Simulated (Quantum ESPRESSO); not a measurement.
## BaF2 (Frankdicksonite): pressure against volume, fitted and tested on a withheld row

System: BaF2 (Frankdicksonite), 1 Ba and 2 F in the cell, space group Fm-3m. From the study “BaF2 (Frankdicksonite): a worked LO-TO splitting”.

Method: DFT LDA, scalar-relativistic, plane waves, GBRV ultrasoft pseudopotentials (Quantum ESPRESSO 7.5). Settings shared by all rows: cutoff 55 Ry, 8×8×8 k-mesh, fixed occupations, SCF threshold 1.00e-12 Ry.

Each row is one run; the cell is scaled evenly and the fractional positions agree within 0.0002.

Results; the value marked ? is withheld (times on 4 MPI ranks of Intel Xeon Platinum 8375C at 2.90GHz (Ice Lake), shared host):

```tsv
volume (Å³/atom)	pressure (GPa)	time
17.57	5.145	13 s
18.131	?	9.6 s
18.692	-0.019	14 s
19.253	-1.994	13 s
19.813	-3.649	14 s
```

Q: Fit the rows given and predict the pressure at volume = 18.131 Å³/atom.

**Law.** The bulk modulus is B = −dP/d ln V, and it changes with volume, so the pressure is fitted as a parabola in u = ln(V/18.692). In symbols, P = c0 + c1 u + c2 u², with pressure in GPa.

**Fit.** Least squares on 4 rows gives c0 = -0.011727, c1 = -72.5163 and c2 = 173.967.

```tsv
volume (Å³/atom)	u	computed	fit	computed − fit
17.57	-0.061903	5.145	5.1439	0.0011
18.692	0	-0.019	-0.0117	-0.0073
19.253	0.029571	-1.994	-2.0040	0.0100
19.813	0.058243	-3.649	-3.6451	-0.0039
```

At V = 18.692, where u = 0, the slope gives B = −dP/d ln V = 72.5 GPa. The fit crosses zero pressure at u = -1.6e-4, V = 18.69 Å³/atom.

**Prediction.** At volume = 18.131 Å³/atom, u = -0.030472, so the law predicts 2.3596 GPa. The computed value is 2.337 GPa, 0.0226 below the prediction (1.0 % of it). The row lies between fitted rows, so this is an interpolation.

[Host names and launcher messages were left out of these logs when they were recorded.]

[Logs are printed without paths, hosts, clocks, repeated set-up lines and the standing remarks that a program may print on its own settings, such as how far it seeks lower states.]

[Hosts, paths, dates, database ids (printed as entryN), source tags and the programs' standing remarks are cut or masked in the printed files.]
